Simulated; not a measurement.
Computed results, one entry a study.

```cif
data_beb2
_symmetry_space_group_name_H-M 'P6/mmm'
_symmetry_Int_Tables_number 191
_cell_length_a 2.9213
_cell_length_b 2.9213
_cell_length_c 2.8554
_cell_angle_alpha 90.000
_cell_angle_beta 90.000
_cell_angle_gamma 120.000
_cell_volume 21.10
loop_
_atom_site_label
_atom_site_type_symbol
_atom_site_symmetry_multiplicity
_atom_site_Wyckoff_symbol
_atom_site_fract_x
_atom_site_fract_y
_atom_site_fract_z
_atom_site_occupancy
Be1 Be 1 a 0.00000 0.00000 0.00000 1
B1 B 2 d 0.33333 0.66667 0.50000 1
_calc_subject 'BeB2 (P6/mmm): phonons and vibrational spectra'
_calc_method 'DFT PBEsol, scalar-relativistic, plane waves, PAW'
_calc_program 'unnamed code'
_calc_settings_of_one_run 'cutoff 420 eV, 15×15×16 k-mesh, 3×3×4 q-mesh, Methfessel-Paxton occupations, smearing width 0.15 eV'
_calc_cost '4 runs, 1.9 min in all on 4 threads of Arm Neoverse V2, shared host (the runs of this entry)'
_calc_notes 'The program’s warnings: eigensolver not converged, phonon interpolation lacks quadrupole term and vibrations at or below zero. With no gap, or one that is small against the smearing, the frequencies hang on the k mesh and the smearing, most of all near Kohn anomalies. A phonon run warned that its eigensolver left some bands unconverged in a pass. The q mesh stands for a supercell only 8.8 Å across, so branches between the solved wavevectors are rough. These are harmonic frequencies at zero temperature: anharmonic shifts, linewidths and thermal expansion are left out.'
_calc_space_group_after_relaxation_within_0p01_a 'P6/mmm'
_calc_volume_per_atom '7.03 Å³'
_calc_electronic_character 'no gap on this mesh'
_calc_highest_optical_mode_at_the_zone_centre_no_lo_to_term '890 cm⁻¹'
_calc_lowest_optical_zone_centre_mode '221 cm⁻¹'
_calc_lowest_mode_on_the_q_mesh_acoustic_modes_at_gamma_apart '51.1 cm⁻¹'
_calc_highest_frequency_on_the_path_or_at_a_solved_wavevector '1005 cm⁻¹'
_calc_imaginary_modes_on_the_3x3x4_q_mesh 'none'
```

[Logs are printed without paths, hosts, clocks, repeated set-up lines and the standing remarks that a program may print on its own settings, such as how far it seeks lower states.]

[Hosts, paths, dates, database ids (printed as entryN), source tags and the programs' standing remarks are cut or masked in the printed files.]
